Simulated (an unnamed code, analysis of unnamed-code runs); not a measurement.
# V_N (+1) in a 54-atom cell of AlN (F-43m), part 2 of 2

Aim: the structure, spin and electronic states of V_N in AlN (F-43m) with charge +1. The model is a cell of 54 host atoms with 1 N taken out.

unnamed code; plane-wave PAW DFT, PBE; relaxation and single points of a defect supercell at fixed charge in a uniform background.

So far: The starting structure; Relaxation, PBE.

### Step 3. Single point

Level of this step: plane-wave PAW DFT, PBE; single point of a charged defect supercell on the structure relaxed with PBE; PAW set soft_1 (unnamed code).

Defect states can disperse in a cell of this size, so the energy is taken again at a 2×2×2 shifted mesh, on the relaxed structure. This run also reports how far each state near the gap is spread.

The sampling is now a 2×2×2 shifted mesh.

Contents of qp1.point/input.yaml:

```yaml
crystal:
  checkpoint: "../qp1.relax_smeared.run"
  host: checkpoint
total_charge: 1
basis:
  ecutwfc: 420
  xc_grid: 2
hamiltonian:
  xc: pbe
  pseudopotentials: { kind: paw, paw: { folder: soft_1 } }
kpoints:
  mp_grid: { grid: [2, 2, 2], shift: [0.5, 0.5, 0.5] }
scf:
  occupations: { method: fermi_dirac, width: 0.01 }
  max_iter: 60
output:
  forces: true
  eigenvalues: true
  charged_corrections:
    epsilon: 4.64
    static_epsilon: 8.51
    defect_position: [0.416667, 0.416667, 0.416667]
  eigenstates: { localisation: true }
  populations: true
  band_densities: [{ bands: [v1, v1] }, { bands: [c1, c1] }]
  write_density: true
  write_potential: true
  volumetric_format: npy
checkpoint:
  read: "../qp1.relax_smeared.run"
  write: "../qp1.point.run"
  compress: false
  write_wavefunctions: false
  write_every: 100000
```

On the command line:

```sh
$ dft run input.yaml --threads 4 --pin off --max-ram 7536MiB --backend cpu --events-out ev --progress --plain --runs-dir out
```

Numbers of over 12 decimals in the logs are rounded to 6 here.

Output:

```text
[...]
Warning: at least one further symmetry operation maps every atom of the structure, as the run holds it, onto an atom to within 1.54e-5 (fractional), and is not used: to satisfy it, and what else the atoms miss by up to 2.00e-5, twice [...]
crystal.checkpoint: the structure is that of <dir>, a `relax` run, at its step 6: its result, under pbe at a charge of 1 e; 53 atoms read, 0 with a starting moment; crystal.structure_sha256 for this input is
[...]
Crystal: 53 atoms, lattice volume = 575.972 Å³
Basis set: ecut = 420 eV, 11191 PW (Γ), exchange–correlation on 128×128×128 points (8 copies of the dense FFT grid, shifted against one another)
Bands: 158, of which v1, the nominal top of the filled ones, is band 105 counted from 1 (104 counted from 0)
Symmetry: 1 space group operations
[...]
k-points: 4 of 8 (time reversal used)
[...]
SCF iter   8: F=-24574.370744 eV  HF=-24574.370744 eV  |F-HF|=4.25e-9  |Δ(HF+E_count)|=   1.76e-8  Δρ=1.33e-6  dr2=9.40e-9  ethr=4.76e-11  ⟨swp⟩=14.5  Hψ=4038  notcnv=0
SCF 1 converged in 8 iterations: F = -24574.370744 eV  dr2 = 9.40e-9
[...]
SCF converged after 8 iterations
Free energy (F): -24574.370744 eV
[...]
Internal energy: -24574.370744 eV  (E = F + TS)
E sigma→0 (E₀):  -24574.370744 eV
Fermi energy:    8.702407 eV
[...]
--- Forces (eV/Å), atoms counted from 1 ---
  atom   1  Al    -0.00756748    -0.00715777    -0.00758045
  atom   2  N     -0.00650368    -0.00691456    -0.00660889
  [... 7 atoms left out ...]
  atom  10  N     -0.04503699     0.01776223     0.01811899
  [... 1 atom left out ...]
  atom  12  N     -0.01473979     0.04959498     0.01757607
  [... 9 atoms left out ...]
  atom  22  N      0.01827619    -0.04494928     0.01786497
  [... 1 atom left out ...]
  atom  24  N      0.04985048    -0.01518162     0.01691068
  [... 1 atom left out ...]
  atom  26  N      0.01811344     0.01867477    -0.04516878
  atom  27  Al     0.04455318     0.04450148     0.04464454
  atom  28  Al    -0.04843355    -0.04791646     0.04309477
  [... 3 atoms left out ...]
  atom  32  Al    -0.04833697     0.04258691    -0.04792531
  [... 6 atoms left out ...]
  atom  39  N      0.01738728    -0.01481487     0.04919395
  [... 4 atoms left out ...]
  atom  44  Al     0.04268247    -0.04779591    -0.04868250
  [... 9 atoms left out ...]
  max |Σ_I F_I| component: 3.85e-6 eV/Å
--- Charged-cell corrections in eV (Makov–Payne, q = +1.000 e, ε = 4.640 of the electrons, 8.510 with the ions) ---
[...]
E_corr1          = +0.538654  (monopole, q²α_M/2εL)
  F Makov-Payne    = n/a  (the rows are of the electrons' constant alone; dft place-levels tells what screens the charge)
[...]
--- Band table (eV) ---
[...]
[... further k-points left out ...]
--- Löwdin populations: 53 sites ---
  site symbol       q [e]
     0     Al      1.9388
     1      N      5.9822
  [... 7 atoms left out ...]
     9      N      5.9747
  [... 1 atom left out ...]
    11      N      5.9751
  [... 9 atoms left out ...]
    21      N      5.9747
  [... 1 atom left out ...]
    23      N      5.9751
  [... 1 atom left out ...]
    25      N      5.9747
    26     Al      2.1088
    27     Al      2.1077
  [... 3 atoms left out ...]
    31     Al      2.1078
  [... 6 atoms left out ...]
    38      N      5.9751
  [... 4 atoms left out ...]
    43     Al      2.1077
  [... 9 atoms left out ...]
  spilling = 0.007162 (of n_electrons = 210.000000)
--- Band densities, each state counted as filled ---
  window                                       electrons  max residual (eV)  cut levels
  bands: [v1, v1]                               2.000000             2.7e-9           0
  bands: [c1, c1]                               2.000000             8.7e-5           0
```

Elapsed: 28 s, on 4 threads of Arm Neoverse V1, shared host; peak memory 1.9 GiB.

The column dr2 measures how far the density is from self-consistency, as an energy; F and HF (Harris–Foulkes) agree once it is small.

Under PBE at a 2×2×2 shifted mesh the largest force component on this structure is 0.09 eV/Å.

From eigenstates.tsv, first k-point; energies on the run's zero. The participation number counts the atoms that a state is spread over, of 53; bands count from 0.

| spin | band | energy (eV) | occupation | participation | largest share on | share |
| --- | --- | --- | --- | --- | --- | --- |
| both | 99 | 6.232 | 2.00 | 31.2 | N6 | 0.04 |
| both | 100 | 6.305 | 2.00 | 30.2 | N49 | 0.06 |
| both | 101 | 6.305 | 2.00 | 30.2 | N41 | 0.06 |
| both | 102 | 6.528 | 2.00 | 26.7 | N6 | 0.06 |
| both | 103 | 6.528 | 2.00 | 26.7 | N37 | 0.06 |
| both | 104 | 6.865 | 2.00 | 12.6 | Al28 | 0.13 |
| both | 105 | 10.454 | 0.00 | 16.1 | Al27 | 0.17 |
| both | 106 | 10.909 | 0.00 | 15.4 | Al28 | 0.16 |
| both | 107 | 10.909 | 0.00 | 15.4 | Al32 | 0.16 |
| both | 108 | 11.038 | 0.00 | 47.7 | Al27 | 0.03 |
| both | 109 | 11.095 | 0.00 | 44.7 | Al28 | 0.05 |

Under PBE at the first k-point of a 2×2×2 shifted mesh, the highest filled state is spread over 13 of 53 atoms, and the lowest empty one, 3.59 eV above it, is spread over 16 of 53 atoms.

Löwdin populations of the atoms near the centre, and their excess over far atoms of the same element, which can also hold differences between inequivalent host sites (the log counts sites from 0):

| atom | distance from the centre (Å) | electrons | excess |
| --- | --- | --- | --- |
| Al27 | 1.97 | 2.109 | 0.168 |
| Al28 | 1.97 | 2.108 | 0.167 |
| Al44 | 1.98 | 2.108 | 0.167 |
| Al32 | 1.98 | 2.108 | 0.167 |
| N22 | 3.10 | 5.975 | -0.010 |
| N10 | 3.10 | 5.975 | -0.010 |
| N24 | 3.11 | 5.975 | -0.009 |
| N12 | 3.11 | 5.975 | -0.009 |

Smooth density of the highest filled band in the ac plane at fractional y = 0.417, through the centre, with atoms of N within 0.45 Å of it.

Values in Å⁻³, 13 rows by 16 columns, each cell a mean:
```
0.00 0.00 0.00 0.00 0.00 0.00 0.01 0.01 0.00 0.00 0.00 0.00 0.00 0.01 0.01 0.00
0.01 0.00 0.00 0.00 0.00 0.01 0.01 0.01 0.00 0.00 0.00 0.00 0.00 0.00 0.00 0.01
0.04 0.03 0.00 0.00 0.00 0.01 0.04 0.03 0.00 0.00 0.00 0.00 0.00 0.00 0.00 0.01
0.01 0.03 0.04 0.01 0.00 0.01 0.05 0.03 0.00 0.00 0.00 0.00 0.01 0.00 0.00 0.00
0.00 0.01 0.01 0.00 0.01 0.01 0.01 0.01 0.00 0.00 0.00 0.00 0.00 0.00 0.00 0.00
0.00 0.00 0.00 0.01 0.03 0.06 0.05 0.02 0.00 0.00 0.00 0.00 0.00 0.00 0.00 0.00
0.01 0.01 0.01 0.01 0.04 0.09 0.10 0.07 0.02 0.00 0.01 0.01 0.01 0.01 0.00 0.01
0.04 0.05 0.04 0.01 0.03 0.09 0.11 0.11 0.07 0.02 0.01 0.06 0.05 0.03 0.01 0.01
0.01 0.01 0.01 0.01 0.01 0.05 0.09 0.09 0.08 0.05 0.01 0.01 0.01 0.01 0.01 0.00
0.00 0.00 0.00 0.00 0.00 0.01 0.02 0.03 0.03 0.02 0.00 0.00 0.00 0.00 0.00 0.00
0.00 0.00 0.00 0.00 0.00 0.01 0.02 0.01 0.00 0.00 0.01 0.02 0.01 0.00 0.00 0.00
0.00 0.01 0.00 0.00 0.00 0.01 0.05 0.03 0.00 0.00 0.01 0.05 0.02 0.01 0.00 0.00
0.00 0.00 0.00 0.00 0.00 0.01 0.04 0.03 0.00 0.00 0.00 0.00 0.04 0.03 0.01 0.00
```
Columns run along a (9.3 Å), rows up along c (9.3 Å). Atoms in or near the plane, at fractional coordinates: N at (0.08, 0.08), N at (0.08, 0.42), N at (0.08, 0.75), N at (0.42, 0.08), N at (0.42, 0.75), N at (0.75, 0.08), N at (0.75, 0.42), N at (0.75, 0.75).

Smooth density of the lowest empty band in the ac plane at fractional y = 0.417, through the centre, with atoms of N within 0.45 Å of it.

Ten steps, logarithmic in the rise over the least value, from '0' (0.03 × 1e-2 Å⁻³) to '9' (4.45 × 1e-2 Å⁻³), each cell a mean:
```
32011134556543222222345665
53111124556543322222245666
53211112455544321221134566
54210111246544320122013445
45442001357753320134201234
34785111478753221144420122
25896333369974211234432122
23675256546874222222222222
11221467775433212211001222
10023578998754211211112222
22124678999876431222233322
34424678888887642443334433
56873678776778763686554444
67996478875578874699765555
66797378987568986489765566
55466458998778998546644555
44223346899878898643322445
43211124678877887642001234
21100112345667765432001122
01110111456445552255211111
23321001379852331588621111
24442111258984111589631110
03431123457765200355443331
10221134556653211123455543
```
Columns run along a (9.3 Å), rows up along c (9.3 Å). Atoms in or near the plane, at fractional coordinates: N at (0.08, 0.08), N at (0.08, 0.42), N at (0.08, 0.75), N at (0.42, 0.08), N at (0.42, 0.75), N at (0.75, 0.08), N at (0.75, 0.42), N at (0.75, 0.75).

Valence density in the ac plane at fractional y = 0.417, through the centre, with atoms of N within 0.45 Å of it. It is the smooth field of the valence electrons, not physical close to the nuclei.

Values in e/Å³, 13 rows by 16 columns, each cell a mean:
```
0.2 0.3 0.3 0.3 0.2 0.2 0.2 0.3 0.3 0.2 0.1 0.2 0.3 0.3 0.2 0.1
0.5 0.4 0.1 0.1 0.2 0.5 0.5 0.2 0.1 0.1 0.4 0.6 0.3 0.1 0.1 0.3
1.8 2.3 0.8 0.2 0.2 1.2 2.5 1.3 0.2 0.2 0.7 2.3 1.9 0.4 0.1 0.4
1.2 2.9 2.0 0.5 0.2 0.7 2.4 2.7 0.8 0.2 0.4 1.8 2.9 1.3 0.3 0.2
0.2 0.6 0.7 0.4 0.2 0.2 0.5 0.7 0.5 0.2 0.1 0.3 0.7 0.6 0.3 0.1
0.3 0.2 0.1 0.1 0.1 0.1 0.1 0.1 0.1 0.2 0.3 0.3 0.2 0.1 0.1 0.2
1.4 1.5 0.4 0.1 0.1 0.1 0.2 0.1 0.1 0.1 0.6 1.7 1.1 0.2 0.1 0.4
1.6 3.3 1.8 0.4 0.1 0.1 0.2 0.2 0.1 0.2 0.6 2.4 3.1 1.1 0.2 0.3
0.4 1.1 1.2 0.5 0.2 0.1 0.2 0.1 0.1 0.1 0.2 0.6 1.3 0.9 0.3 0.1
0.2 0.2 0.2 0.2 0.2 0.2 0.2 0.1 0.1 0.1 0.2 0.2 0.2 0.2 0.2 0.2
0.9 0.8 0.2 0.1 0.2 0.7 0.9 0.3 0.1 0.1 0.5 1.0 0.5 0.1 0.1 0.3
1.9 3.1 1.3 0.3 0.2 1.2 3.0 2.1 0.4 0.2 0.7 2.7 2.7 0.7 0.2 0.4
0.7 2.1 1.8 0.5 0.2 0.4 1.6 2.1 0.8 0.2 0.3 1.2 2.3 1.2 0.3 0.2
```
Columns run along a (9.3 Å), rows up along c (9.3 Å). Atoms in or near the plane, at fractional coordinates: N at (0.08, 0.08), N at (0.08, 0.42), N at (0.08, 0.75), N at (0.42, 0.08), N at (0.42, 0.75), N at (0.75, 0.08), N at (0.75, 0.42), N at (0.75, 0.75).

### Step 4. A variation

The same structure is run with another model, to see what that does to the forces and levels; the change is named below.

Contents of qp1.try0/input.yaml:

```yaml
crystal:
  lattice:
    - [0.0, 6.60374937, 6.60374937]
    - [6.60374937, 0.0, 6.60374937]
    - [6.60374937, 6.60374937, 0.0]
  atoms:
    - { symbol: Al, position: [0.00012052, 0.00033692, -0.00036486] }
    - { symbol: "N", position: [0.08364481, 0.08386235, 0.08315822] }
    - { symbol: Al, position: [0.00102487, 0.001247, 0.33241143] }
    - { symbol: "N", position: [0.08363488, 0.08385345, 0.41645286] }
    - { symbol: Al, position: [0.00011823, 0.00032967, 0.66702152] }
    - { symbol: "N", position: [0.08366368, 0.08387648, 0.749783] }
    - { symbol: Al, position: [0.00102019, 0.33312047, 0.00055034] }
    - { symbol: "N", position: [0.08363674, 0.41713757, 0.08317245] }
    - { symbol: Al, position: [0.00101855, 0.33310914, 0.33242826] }
    - { symbol: "N", position: [0.08358923, 0.41766845, 0.41697665] }
    - { symbol: Al, position: [-0.00044605, 0.33286528, 0.66734157] }
    - { symbol: "N", position: [0.08358335, 0.41767478, 0.74887093] }
    - { symbol: Al, position: [0.00011354, 0.66770588, -0.0003519] }
    - { symbol: "N", position: [0.08365883, 0.75048135, 0.08318344] }
    - { symbol: Al, position: [-0.00044882, 0.66803794, 0.33216823] }
    - { symbol: "N", position: [0.08358557, 0.74957221, 0.41696973] }
    - { symbol: Al, position: [-0.00044592, 0.66804619, 0.66733691] }
    - { symbol: "N", position: [0.08365173, 0.75047639, 0.74979522] }
    - { symbol: Al, position: [0.33289895, 0.00124459, 0.00054128] }
    - { symbol: "N", position: [0.41692346, 0.08385134, 0.08316389] }
    - { symbol: Al, position: [0.33289167, 0.00124462, 0.33241707] }
    - { symbol: "N", position: [0.41745256, 0.08381048, 0.41696606] }
    - { symbol: Al, position: [0.33265319, -0.00022681, 0.6673326] }
    - { symbol: "N", position: [0.41745896, 0.08380975, 0.74886108] }
    - { symbol: Al, position: [0.33289124, 0.33310984, 0.00055536] }
    - { symbol: "N", position: [0.41744802, 0.41767069, 0.08310981] }
    - { symbol: Al, position: [0.33063612, 0.33085805, 0.33015928] }
    - { symbol: Al, position: [0.33061914, 0.33084802, 0.67548003] }
    - { symbol: "N", position: [0.41744612, 0.41766823, 0.74887431] }
    - { symbol: Al, position: [0.3326452, 0.66803534, -0.00092472] }
    - { symbol: "N", position: [0.41745734, 0.74956761, 0.08310221] }
    - { symbol: Al, position: [0.33062564, 0.67617031, 0.3301459] }
    - { symbol: "N", position: [0.41744418, 0.7495629, 0.41697507] }
    - { symbol: Al, position: [0.33263929, 0.66803725, 0.66734175] }
    - { symbol: "N", position: [0.41699789, 0.7504976, 0.74979835] }
    - { symbol: Al, position: [0.66749616, 0.00032523, -0.0003586] }
    - { symbol: "N", position: [0.75026878, 0.08386913, 0.08317607] }
    - { symbol: Al, position: [0.66781608, -0.00023047, 0.33216698] }
    - { symbol: "N", position: [0.74934725, 0.08381197, 0.41696474] }
    - { symbol: Al, position: [0.66782318, -0.0002282, 0.66733473] }
    - { symbol: "N", position: [0.75026585, 0.08386326, 0.74978853] }
    - { symbol: Al, position: [0.66781469, 0.33285783, -0.0009239] }
    - { symbol: "N", position: [0.74934665, 0.41767251, 0.08310308] }
    - { symbol: Al, position: [0.67594647, 0.33085212, 0.33014087] }
    - { symbol: "N", position: [0.74933767, 0.41766104, 0.41697916] }
    - { symbol: Al, position: [0.66781557, 0.33285005, 0.66734756] }
    - { symbol: "N", position: [0.75027717, 0.41721425, 0.749798] }
    - { symbol: Al, position: [0.66782418, 0.66803849, -0.00093213] }
    - { symbol: "N", position: [0.75026324, 0.75047064, 0.08318364] }
    - { symbol: Al, position: [0.66781557, 0.66802954, 0.33216929] }
    - { symbol: "N", position: [0.75027711, 0.75049295, 0.41652139] }
    - { symbol: Al, position: [0.66695634, 0.66716973, 0.66648296] }
    - { symbol: "N", position: [0.75027802, 0.75049713, 0.74979153] }
  host:
    repeats: [3, 3, 3]
    atoms:
      - { symbol: Al, position: [0.0, 0.0, 0.0] }
      - { symbol: "N", position: [0.25, 0.25, 0.25] }
total_charge: 1
basis:
  ecutwfc: 420
  xc_grid: 2
hamiltonian:
  xc: rpbe
  pseudopotentials: { kind: paw, paw: { folder: soft_1 } }
kpoints:
  mp_grid: { grid: [1, 1, 1] }
scf:
  occupations: { method: fermi_dirac, width: 0.01 }
  max_iter: 60
output:
  forces: true
  eigenvalues: true
  charged_corrections:
    epsilon: 4.64
    static_epsilon: 8.51
    defect_position: [0.416667, 0.416667, 0.416667]
```

Output:

```text
[...]
Crystal: 53 atoms, lattice volume = 575.972 Å³
Basis set: ecut = 420 eV, 11191 PW (Γ), exchange–correlation on 128×128×128 points (8 copies of the dense FFT grid, shifted against one another)
Bands: 158, of which v1, the nominal top of the filled ones, is band 105 counted from 1 (104 counted from 0)
Symmetry: 1 space group operations
[...]
k-points: 1
[...]
SCF iter   1: F=—  HF=-24727.835315 eV  |F-HF|=—  |Δ(HF+E_count)|=         —  Δρ=1.41e-1  dr2=1.44e2  ethr=3.10e-3  ⟨swp⟩=7.0  Hψ=692  notcnv=0  defer=20
[...]
SCF iter   5: F=—  HF=-24687.218621 eV  |F-HF|=—  |Δ(HF+E_count)|=   6.75e-3  Δρ=1.25e-3  dr2=7.66e-3  ethr=1.84e-5  ⟨swp⟩=3.0  Hψ=212  notcnv=0  defer=12
automatic band count: iteration 5 solves 121 bands in place of 158: the levels show a gap, and the empty bands left out lie too high to hold charge; the band table lists the bands solved (type scf.n_extra_bands for more)
SCF iter   6: F=—  HF=-24687.222556 eV  |F-HF|=—  |Δ(HF+E_count)|=   3.94e-3  Δρ=2.51e-4  dr2=3.36e-4  ethr=3.65e-6  ⟨swp⟩=2.0  Hψ=218  notcnv=0  defer=12
[...]
SCF iter   9: F=-24687.222759 eV  HF=-24687.222759 eV  |F-HF|=4.10e-8  |Δ(HF+E_count)|=   1.10e-6  Δρ=4.49e-6  dr2=9.37e-8  ethr=4.76e-11  ⟨swp⟩=9.0  Hψ=572  notcnv=0
SCF 1 converged in 9 iterations: F = -24687.222759 eV  dr2 = 9.37e-8
[...]
SCF converged after 9 iterations
Free energy (F): -24687.222759 eV
[...]
Internal energy: -24687.222759 eV  (E = F + TS)
E sigma→0 (E₀):  -24687.222759 eV
Fermi energy:    8.906977 eV
[...]
--- Forces (eV/Å), atoms counted from 1 ---
  atom   1  Al    -0.00021453     0.00020435    -0.00023420
  atom   2  N     -0.00232461    -0.00274079    -0.00239952
  [... 7 atoms left out ...]
  atom  10  N      0.00692262    -0.00090250    -0.00056188
  [... 1 atom left out ...]
  atom  12  N      0.00098694    -0.00686864    -0.00083267
  [... 9 atoms left out ...]
  atom  22  N     -0.00041537     0.00698683    -0.00082262
  [... 1 atom left out ...]
  atom  24  N     -0.00660339     0.00049164    -0.00147318
  [... 1 atom left out ...]
  atom  26  N     -0.00059561    -0.00003316     0.00677312
  atom  27  Al     0.05963632     0.05959481     0.05971455
  atom  28  Al    -0.06051716    -0.05996629     0.06094386
  [... 3 atoms left out ...]
  atom  32  Al    -0.06035645     0.06040257    -0.05996029
  [... 6 atoms left out ...]
  atom  39  N     -0.00103178     0.00084771    -0.00725812
  [... 4 atoms left out ...]
  atom  44  Al     0.06050403    -0.05980087    -0.06076362
  [... 9 atoms left out ...]
  max |Σ_I F_I| component: 2.39e-5 eV/Å
[...]
E_corr1          = +0.538654  (monopole, q²α_M/2εL)
[...]
--- Band table (eV) ---
[...]
```

The job ended after 3.1 s (4 threads; peak memory 0.61 GiB; 11 s of CPU time).

The change under test: hamiltonian.xc = "rpbe" (was "pbe"). Keys that steer the run, such as step limits, occupations and the start, can differ too, as the input shows.

With another functional, other potentials or another cell content the total energies don't compare. The largest force component is 0.061 eV/Å, against 0.001 at the end of the first run.

From the caveats of place-levels on the PBE run of this state at a 2×2×2 shifted mesh, each cut to its opening words:

- charge +1: it parts from the run at its places by a charge that spreads by about 2 Å along one vector (1.3 Å or more is wide), by its potential at epsilon 4.64, taken for [...]
- charge +1: its alignment with the host at atomic sites is doubtful: the mean over the far sites moves by -0.1347 eV from their farther parts to their nearer, more than [...]

Forces of up to 0.10 eV/Å remain, so this geometry is not at rest at this level.

### Step 5. Results

```yaml
charge: +1
total_moment: none, the run has no spin polarisation
energy_gained_in_the_first_finished_relaxation_of_this_state_as_set_up: 1.69 eV, from the randomly displaced start
largest_displacement_from_the_ideal_sites: 0.07 Å
atoms_nearest_to_the_centre: Al 1.97, Al 1.97, Al 1.98, Al 1.98, N 3.10, N 3.10, N 3.11, N 3.11, N 3.11, N 3.11, N 3.11, N 3.11, N 3.11, N 3.11 Å
highest_filled_state_at_the_first_k_point: spread over 13 of 53 atoms
lowest_empty_state_at_the_first_k_point: 3.59 eV above it, spread over 16 of 53 atoms
```

In words: At charge +1 the cell relaxes by 1.69 eV from its start (a figure that depends in part on that start) in its first finished relaxation; after the last one (PBE) atoms stand up to 0.07 Å from the ideal sites; at the first k-point the highest filled state is spread over 13 of 53 atoms and the lowest empty one lies 3.59 eV above it. place-levels (PBE) holds charge +1 at 0 μB, and puts (+2/+1) at 0.00 eV (with band filling) and (+1/0) at 3.26 eV above the valence top, with a gap of 3.31 eV. The energy fell by 1.693 eV from the randomly displaced start; against the sites as typed, Al28 ends farthest off, by 0.07 Å, once the mean shift is taken out. Against a neutral run at the same places, place-levels reads the difference in charge as wide (2.03 Å where it is widest against the cell, wide from 1.32 Å); the carrier so read can be that of either run. Keep in mind: PBE makes the gap too small and tends to spread out bound carriers.

[Logs are printed without paths, hosts, clocks, repeated set-up lines and the standing remarks that a program may print on its own settings, such as how far it seeks lower states.]

[Hosts, paths, dates, database ids (printed as entryN), source tags and the programs' standing remarks are cut or masked in the printed files.]

[A defect's name tells the site on which it was built; relaxed atoms can leave that site.]

[For some hosts the program warned that the k-mesh of the response run may be too coarse for force constants and the static dielectric constant; such warnings are not shown here.]
